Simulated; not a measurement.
# H_i (bond centre, by S) in CdS (P6_3mc): charge-transition levels and formation energies

Charge states of H_i (bond centre, by S) in CdS (P6_3mc), set against the band edges. Model: a cell of 72 host atoms with 1 H put in.

Method: place-levels on r2SCAN runs: charge-transition levels and formation energies with image-charge correction and potential alignment at the atomic sites; PAW set soft_1.

## 1. The structure

The cell holds 73 atoms: 36 Cd, 36 S and 1 H. Cell: a = 12.492 Å, b = 12.492 Å, c = 13.535 Å, α = 90.0°, β = 90.0°, γ = 120.0°. It derives from CdS (space group P6_3mc). Nearest the centre at fractional (0.500, 0.333, 0.469): H73 at 0.00 Å, Cd30 at 1.27 Å, S35 at 1.27 Å, S32 at 3.20 Å, Cd33 at 3.20 Å, S27 at 3.21 Å, S3 at 3.21 Å, Cd62 at 3.21 Å.

Known beforehand: the electronic dielectric constant, (6.29, 6.29, 6.38), and the static one, (9.82, 9.82, 10.49), computed on the host (DFPT, PBEsol, on the r2SCAN cell), and a cell off the functional's own equilibrium shifts the ionic part.

The cell's shortest repeat is 12.5 Å.

## 2. What was run first

Levels follow from differences of total energies between charge states, each relaxed by itself.

Each atom starts 0.05 Å or so off its site in a random direction: a symmetric start keeps its symmetry, and would miss off-centre moves and Jahn–Teller distortions. Forces are taken at one point at (¼, ¼, ¼). The cell holds 1 electron more than the neutral one, with a uniform background that keeps it neutral on the whole.

The sampling was tested on the host first: at the k-points planned (1x1x1 shifted 0.25 0.25 0.25) its energy lies -0.011 eV an atom from the dense-mesh value, under the bound of 0.02 eV set for this test; that bounds the host's error, not the defect's.

One state's input; the others differ in charge, spin, start and seed, and in occupations where the table says so.

File qm1.relax/input.yaml:

```yaml
crystal:
  lattice:
    - [12.49167632, -9.0e-08, 0.0]
    - [-6.24583809, 10.81810907, 0.0]
    - [0.0, 0.0, 13.53501317]
  atoms:
    - { symbol: Cd, position: [0.22222222, 0.11111111, 0.25005262] }
    - { symbol: Cd, position: [0.11111111, 0.22222222, 5.262e-05] }
    - { symbol: S, position: [0.22222222, 0.11111111, 0.43844738] }
[... 2 atom lines left out ...]
    - { symbol: Cd, position: [0.11111111, 0.22222222, 0.50005262] }
[... 4 atom lines left out ...]
    - { symbol: S, position: [0.22222222, 0.44444444, 0.43844738] }
[... 13 atom lines left out ...]
    - { symbol: Cd, position: [0.55555556, 0.11111111, 0.25005262] }
[... 1 atom line left out ...]
    - { symbol: S, position: [0.55555556, 0.11111111, 0.43844738] }
    - { symbol: S, position: [0.44444444, 0.22222222, 0.18844738] }
    - { symbol: Cd, position: [0.55555556, 0.11111111, 0.75005262] }
    - { symbol: Cd, position: [0.44444444, 0.22222222, 0.50005262] }
[... 1 atom line left out ...]
    - { symbol: S, position: [0.44444444, 0.22222222, 0.68844738] }
    - { symbol: Cd, position: [0.55555556, 0.44444444, 0.25005262] }
[... 1 atom line left out ...]
    - { symbol: S, position: [0.55555556, 0.44444444, 0.43844738] }
[... 1 atom line left out ...]
    - { symbol: Cd, position: [0.55555556, 0.44444444, 0.75005262] }
    - { symbol: Cd, position: [0.44444444, 0.55555556, 0.50005262] }
[... 1 atom line left out ...]
    - { symbol: S, position: [0.44444444, 0.55555556, 0.68844738] }
[... 13 atom lines left out ...]
    - { symbol: Cd, position: [0.77777778, 0.22222222, 0.50005262] }
[... 4 atom lines left out ...]
    - { symbol: S, position: [0.88888889, 0.44444444, 0.43844738] }
[... 2 atom lines left out ...]
    - { symbol: Cd, position: [0.77777778, 0.55555556, 0.50005262] }
[... 1 atom line left out ...]
    - { symbol: S, position: [0.77777778, 0.55555556, 0.68844738] }
[... 8 atom lines left out ...]
    - { symbol: H, position: [0.5, 0.333333, 0.46925] }
  host:
    repeats: [3, 3, 2]
    atoms:
      - { symbol: Cd, position: [0.66666667, 0.33333333, 0.50010523] }
      - { symbol: Cd, position: [0.33333333, 0.66666667, 0.00010523] }
      - { symbol: S, position: [0.66666667, 0.33333333, 0.87689477] }
      - { symbol: S, position: [0.33333333, 0.66666667, 0.37689477] }
total_charge: -1
basis:
  ecutwfc: 500
  xc_grid: 2
hamiltonian:
  xc: r2scan
  pseudopotentials: { kind: paw, paw: { folder: soft_1 } }
kpoints:
  mp_grid: { grid: [1, 1, 1], shift: [0.25, 0.25, 0.25] }
scf:
  occupations: { method: fixed }
  max_iter: 80
output:
  forces: true
  charged_corrections:
    epsilon: [6.29, 6.29, 6.38]
    static_epsilon: [9.82, 9.82, 10.49]
    defect_position: [0.5, 0.333333, 0.46925]
relax:
  f_tol: 0.02
  max_steps: 80
  random_displacement: { amplitude: 0.05, seed: 3054 }
checkpoint:
  write: "../qm1.relax.run"
  compress: false
  write_wavefunctions: true
  write_every: 100000
```

Started as:

```
$ dft run input.yaml --threads 9 --pin off --max-ram 37683MiB --backend cuda --events-out ev --progress --plain --runs-dir out
```

The relaxed structure is kept and the sampling changed to a 2×2×2 shifted mesh.

The run of this state that the levels use, under r2SCAN:

File qm1.point/input.yaml:

```yaml
crystal:
  checkpoint: "../qm1.relax.run"
  host: checkpoint
total_charge: -1
basis:
  ecutwfc: 500
  xc_grid: 2
hamiltonian:
  xc: r2scan
  pseudopotentials: { kind: paw, paw: { folder: soft_1 } }
kpoints:
  mp_grid: { grid: [2, 2, 2], shift: [0.5, 0.5, 0.5] }
scf:
  occupations: { method: fermi_dirac, width: 0.01 }
  max_iter: 80
output:
  forces: true
  eigenvalues: true
  charged_corrections:
    epsilon: [6.29, 6.29, 6.38]
    static_epsilon: [9.82, 9.82, 10.49]
    defect_position: [0.5, 0.333333, 0.46925]
  eigenstates: { localisation: true }
  populations: true
  band_densities: [{ bands: [v1, v1] }, { bands: [c1, c1] }]
  write_density: true
  write_potential: true
  volumetric_format: npy
checkpoint:
  read: "../qm1.relax.run"
  write: "../qm1.point.run"
  compress: false
  write_wavefunctions: false
  write_every: 100000
```

Relaxations under r2SCAN at one point at (¼, ¼, ¼); times on 1 × NVIDIA H100 80GB HBM3 with 9 threads of AMD EPYC 7R13 (Zen 3), shared host:

| charge | moment (μB) | occupations | outcome | steps | largest displacement against the far atoms (Å) | time |
| --- | --- | --- | --- | --- | --- | --- |
| −1 | 0 | fixed | converged | 29 | 2.33 | 71 s |
| 0 | 1 | fixed | converged | 8 | 0.74 | 39 s |
| +1 | 0 | fixed | converged | 10 | 0.81 | 25 s |

Single points under r2SCAN at a 2×2×2 shifted mesh; times on 1 × NVIDIA H100 80GB HBM3 with 9 threads of AMD EPYC 7R13 (Zen 3), shared host:

| charge | moment (μB) | occupations | outcome | time |
| --- | --- | --- | --- | --- |
| −1 | 0 | fermi-dirac | converged | 17 s |
| 0 | 1 | fermi-dirac | converged | 41 s |
| +1 | 0 | fermi-dirac | converged | 18 s |

Distances (Å) from H73 to the nearest atoms after relaxation with r2SCAN:

| charge | moment (μB) | 1. | 2. | 3. | 4. | 5. | 6. |
| --- | --- | --- | --- | --- | --- | --- | --- |
| −1 | 0 | Cd 2.08 | Cd 2.09 | Cd 2.23 | S 3.03 | S 3.04 | S 3.04 |
| 0 | 1 | S 1.52 | Cd 1.95 | Cd 3.01 | Cd 3.08 | Cd 3.19 | S 3.59 |
| +1 | 0 | S 1.34 | Cd 2.39 | Cd 3.13 | Cd 3.23 | Cd 3.24 | S 3.41 |

## 3. Placing the levels, r2SCAN

A charged cell interacts with its images and the background, and its potential has another zero than the host's. place-levels removes the first by a point-charge model, screened by the static dielectric constant since the ions have relaxed around the charge, and the second by comparing potentials at atoms far from the defect.

The host is a run of the defect-free crystal in the same cutoffs, grids and k-points, so that basis and sampling errors cancel in part in the differences. The host is run in a cell of 4 atoms on a matching mesh. Its band edges are searched through the zone by a band path, so the gap is smaller than, or equal to, that on the mesh. Chemical potentials are energies per atom of H (H2 molecule), run with the same functional and cutoff.

File levels.point.yaml:

```yaml
host:
  run: host.point.run
states: [qm1.point.run, q0_M1.point.run, qp1.point.run]
geometry_from:
  qm1.point.run: qm1.relax.run
  q0_M1.point.run: q0_M1.relax.run
  qp1.point.run: qp1.relax.run
  host.point.run: host.relax.run
chemical_potentials:
  H:
    energy: -15.945394
    dataset: "<sha256 of the dataset>"
epsilon: [6.29, 6.29, 6.38]
static_epsilon: [9.82, 9.82, 10.49]
vertical:
  - { from: qm1.point.run, to: qm1.point_neutral.run }
  - { from: qp1.point.run, to: qp1.point_neutral.run }
```

Started as:

```
$ dft place-levels levels.point.yaml -- --threads 9 --pin off --max-ram 37683MiB
```

Numbers of over 12 decimals in the logs are rounded to 6 here.

Output:

```text
[... repeated set-up lines and file paths are left out, and long positions are rounded to six places ...]
(+1/0) 2.219 eV above the valence edge (+2.337 eV without the band-filling correction), in the conduction band; not on the lower envelope
(0/-1) 1.190 eV above the valence edge (+1.072 eV without the band-filling correction), 0.438 eV under the conduction edge; not on the lower envelope
(+1/-1) 1.704 eV above the valence edge, in the conduction band: charges between them are lowest nowhere
formation energy of charge +1: -0.172 eV with the Fermi level at the valence edge
formation energy of charge 0: +2.046 eV with the Fermi level at the valence edge
formation energy of charge -1: +3.236 eV with the Fermi level at the valence edge
vertical -1 to 0: no energy, since no alignment is typed
  the change from vertical[0].from (qm1.point.run) to vertical[0].to (qm1.point_neutral.run): by its potential at epsilon [6.29, 6.29, 6.38] it stands at 0.653 0.342 0.505, with an rms radius of about 2.3 Å (1.5 1.5 1.0 Å across the planes of the cell's [...]
vertical +1 to 0: no energy, since no alignment is typed
  the change from vertical[1].from (qp1.point.run) to vertical[1].to (qp1.point_neutral.run): by its potential at epsilon [6.29, 6.29, 6.38] it stands at 0.407 0.140 0.515, with an rms radius of about 7.0 Å (3.9 3.8 4.5 Å across the planes of the cell's [...]
  edges by r2scan, gap 1.628 eV; the host is sampled to repeats of 24.98 Å
  the defect's cells are sampled to repeats of 24.98 Å, like sampling
  charge +1: -330346.7556 eV with its correction of +0.178 eV, at epsilon [9.82, 9.82, 10.49], aligned at sites: +0.0115 eV, mean over 32 atomic sites at or beyond 6.25 Å from the defect at [0.5000, 0.3333, 0.4693], with -0.000000 for the charge's moments and [...]
  charge 0: +0.000 eV for its dipole among its images, +0.003 omitted
  charge -1: -330330.7269 eV with its correction of +0.138 eV, at epsilon [9.82, 9.82, 10.49], aligned at sites: +0.0290 eV, mean over 32 atomic sites at or beyond 6.25 Å from the defect at [0.5000, 0.3333, 0.4693], with +0.010956 for the charge's moments and [...]
  of states[2] (qp1.point.run): how wide its charge is, is not read beside other atoms or cores, and a band state would take no correction. [...]
  of states[1] (q0_M1.point.run): a band-filling correction moves a carrier to the host's band edge, which changes its energy by -0.119 eV; stability_check_not_made
  of states[0] (qm1.point.run): its displacements don't fall off away from the defect: farther atoms stand 0.056 Å off the host's places. [...]
  of vertical[0].from (qm1.point.run): its displacements don't fall off away from the defect: farther atoms stand 0.056 Å off the host's places. [...]
  of vertical[0].to (qm1.point_neutral.run): its displacements don't fall off away from the defect: farther atoms stand 0.056 Å off the host's places. [...]
  of vertical[1].from (qp1.point.run): it parts from the run at its places by a charge that spreads by about 3.9 Å along one vector (1.9 Å or more is wide), by its potential at epsilon [6.29, 6.29, 6.38], taken for that of held ions (one typed too small [...]
  of vertical[1].to (qp1.point_neutral.run): its moments are held at its close (magnetization.spin_locking), by a field of 0.208 eV a Bohr magneton, and its energy and levels are of the state that this holds: a run that lets them go can end lower; [...]
```

It took 0.33 s on 9 threads of AMD EPYC 7R13 (Zen 3), shared host.

Under r2SCAN the gap is 1.63 eV, (+1/0) 2.22 (outside the gap) (with band filling), (0/−1) 1.19 (with band filling) eV.

Levels between the charges placed, in eV above the valence top:

|  | gap (eV) | (+1/0) | (0/−1) |
| --- | --- | --- | --- |
| r2SCAN | 1.63 | 2.22 | 1.19 |

Corrections by state:

| charge | moment (μB) | image terms and alignment (eV) | band filling (eV) | ε used | over the lowest of its charge, as the program ranks them, band filling apart (eV) |
| --- | --- | --- | --- | --- | --- |
| +1 | 0.0 | 0.178 | - | principal values (9.82, 9.82, 10.49) | 0.000 |
| 0 | 1.0 | 0.000 | -0.119 | - | 0.000 |
| −1 | 0.0 | 0.138 | - | principal values (9.82, 9.82, 10.49) | 0.000 |

The charged structures listed were also run neutral, and place-levels reads from each pair, by the potential or the spins, how wide the charge is by which they differ; that can be the carrier of either run.

| charge | rms radius (Å) | spread where it is widest against the cell (Å) | wide from (Å) | reading |
| --- | --- | --- | --- | --- |
| +1 | 7.0 | 3.91 | 1.87 | wide |
| −1 | 2.3 | 1.51 | 1.87 | narrow |

The neutral runs of these pairs need not share the spin of the lowest neutral state, and very wide values only mean spread over the cell.

From the program's caveats on the states, each cut to its opening words:

- charge +1: how wide its charge is, is not read beside other atoms or cores, and a band state would take no correction
- charge 0 (1 μB): a band-filling correction moves a carrier to the host's band edge, which changes its energy by -0.119 eV
- charge 0 (1 μB): flagged: stability check not made
- charge −1: its displacements don't fall off away from the defect: farther atoms stand 0.056 Å off the host's places

The host's formation energy from the elements is -0.809 eV per atom; it sets how far the chemical potentials can move.

Formation energies (eV), Cd-rich (Δμ(Cd) = 0.00 eV, Δμ(S) = -1.62 eV, Δμ(H) = 0.00 eV):

| charge | Fermi level at the valence top | at the conduction bottom |
| --- | --- | --- |
| +1 | -0.17 | 1.46 |
| 0 | 2.05 | 2.05 |
| −1 | 3.24 | 1.61 |

Formation energies (eV), S-rich (Δμ(S) = 0.00 eV, Δμ(Cd) = -1.62 eV, Δμ(H) = 0.00 eV):

| charge | Fermi level at the valence top | at the conduction bottom |
| --- | --- | --- |
| +1 | -0.17 | 1.46 |
| 0 | 2.05 | 2.05 |
| −1 | 3.24 | 1.61 |

## 4. The same at the relaxations' own k-points

The relaxations' own energies give the levels at their sampling, for comparison.

File levels.relax_mesh.yaml:

```yaml
host:
  run: host.relax.run
states: [qm1.relax.run, q0_M1.relax.run, qp1.relax.run]
chemical_potentials:
  H:
    energy: -15.945394
    dataset: "<sha256 of the dataset>"
```

Started as:

```
$ dft place-levels levels.relax_mesh.yaml -- --threads 9 --pin off --max-ram 37683MiB
```

Output:

```text
[...]
formation energy of charge +1: -0.167 eV with the Fermi level at the valence edge
formation energy of charge 0: +2.001 eV with the Fermi level at the valence edge
formation energy of charge -1: +3.279 eV with the Fermi level at the valence edge
  edges by r2scan, gap 1.632 eV; the host is sampled to repeats of 18.42 Å
[... the lines on each state left out ...]
```

It took 0.14 s on 9 threads.

Levels between neighbouring charges, in eV above the valence top:

|  | gap (eV) | (+1/0) | (0/−1) |
| --- | --- | --- | --- |
| one point at (¼, ¼, ¼) | 1.63 | 2.17 | 1.28 |
| a 2×2×2 shifted mesh | 1.63 | 2.22 | 1.19 |

Going from one point at (¼, ¼, ¼) to a 2×2×2 shifted mesh moves formation energies against the elements by up to 0.05 eV; band-filling terms, which differ between samplings, are in these energies.

## 5. Placing the levels, PBEsol

PBEsol on the same structure is run to see how far the result rests on the functional, though not on the errors that semilocal functionals share; the sampling changes too, to one point at (¼, ¼, ¼), so differences hold both changes.

File qm1.pbesol/input.yaml:

```yaml
crystal:
  checkpoint: "../qm1.relax.run"
  host: checkpoint
total_charge: -1
basis:
  ecutwfc: 420
  xc_grid: 2
hamiltonian:
  xc: pbesol
  pseudopotentials: { kind: paw, paw: { folder: soft_1 }, xc_functional: pbe }
kpoints:
  mp_grid: { grid: [1, 1, 1], shift: [0.25, 0.25, 0.25] }
scf:
  occupations: { method: fermi_dirac, width: 0.01 }
  max_iter: 80
output:
  forces: true
  eigenvalues: true
  charged_corrections:
    epsilon: [6.29, 6.29, 6.38]
    static_epsilon: [9.82, 9.82, 10.49]
    defect_position: [0.5, 0.333333, 0.46925]
  eigenstates: { localisation: true }
  populations: true
  band_densities: [{ bands: [v1, v1] }, { bands: [c1, c1] }]
  write_density: true
  write_potential: true
  volumetric_format: npy
checkpoint:
  write: "../qm1.pbesol.run"
  compress: false
  write_wavefunctions: false
  write_every: 100000
```

Elapsed: 6 s, on 1 × NVIDIA H100 80GB HBM3 with 9 threads; peak memory 1.8 GiB.

File levels.pbesol.yaml:

```yaml
host:
  run: host.pbesol.run
states: [qm1.pbesol.run, q0_M1.pbesol.run, qp1.pbesol.run]
geometry_from:
  qm1.pbesol.run: qm1.relax.run
  q0_M1.pbesol.run: q0_M1.relax.run
  qp1.pbesol.run: qp1.relax.run
  host.pbesol.run: host.relax.run
chemical_potentials:
  H:
    energy: -15.609228
    dataset: "<sha256 of the dataset>"
```

Started as:

```
$ dft place-levels levels.pbesol.yaml -- --threads 9 --pin off --max-ram 37683MiB
```

Output:

```text
[...]
formation energy of charge +1: -0.235 eV with the Fermi level at the valence edge
formation energy of charge 0: +1.224 eV with the Fermi level at the valence edge
formation energy of charge -1: +2.958 eV with the Fermi level at the valence edge
  edges by pbesol, gap 1.036 eV; the host is sampled to repeats of 18.42 Å
[... the lines on each state left out ...]
```

Run time: 0.2 s. Hardware: 9 threads.

Under PBEsol the gap is 1.04 eV, (+1/0) 1.46 (outside the gap) (with band filling), (0/−1) 1.73 (outside the gap) (with band filling) eV.

## 6. Cost and result

Levels between neighbouring charges, in eV above each run's own valence top:

|  | gap (eV) | (+1/0) | (0/−1) | GPU time a state at this stage (restarts are quicker than cold starts) |
| --- | --- | --- | --- | --- |
| r2SCAN, 2×2×2 shifted mesh | 1.63 | 2.22 | 1.19 | 26 s |
| PBEsol on r2SCAN structures, (¼, ¼, ¼) | 1.04 | 1.46 | 1.73 | 7.9 s |

## 7. What came out

- gap of the host: 1.63 eV (r2SCAN)
- level (plus 1/0): 2.22 eV above the valence top, past the conduction bottom, not a change between lowest states (2.34 eV above the valence top without the band-filling term)
- level (0/minus 1): 1.19 eV above the valence top, not a change between lowest states (1.07 eV above the valence top without the band-filling term)
- lowest of the charges placed, just above the valence top (0.02 eV): +1
- lowest of the charges placed, just below the conduction bottom (0.02 eV): +1
- lowest formation energy at mid-gap of the charges run, Cd-rich: 0.64 eV
- lowest formation energy at mid-gap of the charges run, S-rich: 0.64 eV

Of the charges placed (−1, 0 and +1), +1 is the lowest from 0.02 eV above the valence top to 0.02 eV below the conduction bottom, a gap of 1.63 eV. Charges above +1 were not placed, so these runs say nothing of levels that involve them. States placed: +1 at 0 μB; 0 at 1 μB; −1 at 0 μB. Other spin states or structures, where not listed, weren't placed. The program finds carriers beyond a band edge of the host and adds a band-filling term at charge 0 (-0.12 eV); steps to such a charge show no bound level, and a defect level inside a band would be read the same way. At charge −1 the atom put in ends up to 2.3 Å from its starting place, so the name tells the start alone and the levels can join different sites. H is taken at its element; compounds, which aren't counted here, bound the chemical potentials and would shift these formation energies. Going from one point at (¼, ¼, ¼) to a 2×2×2 shifted mesh moves formation energies against the elements by up to 0.05 eV; band-filling terms, which differ between samplings, are in these energies. Keep in mind: r2SCAN makes the gap too small and tends to spread out bound carriers; spin–orbit coupling, which can matter with heavy atoms, is left out; force components of up to 0.20 eV/Å remain in a run at the final settings.

[Logs are printed without paths, hosts, clocks, repeated set-up lines and the standing remarks that a program may print on its own settings, such as how far it seeks lower states.]

[Hosts, paths, dates, database ids (printed as entryN), source tags and the programs' standing remarks are cut or masked in the printed files.]

[Where a table of states has a column of steps, it counts the stored structures, which are thinned; the runs took as many ionic steps or more.]

[A defect's name tells the site on which it was built; relaxed atoms can leave that site.]

[For some hosts the program warned that the k-mesh of the response run may be too coarse for force constants and the static dielectric constant; such warnings are not shown here.]
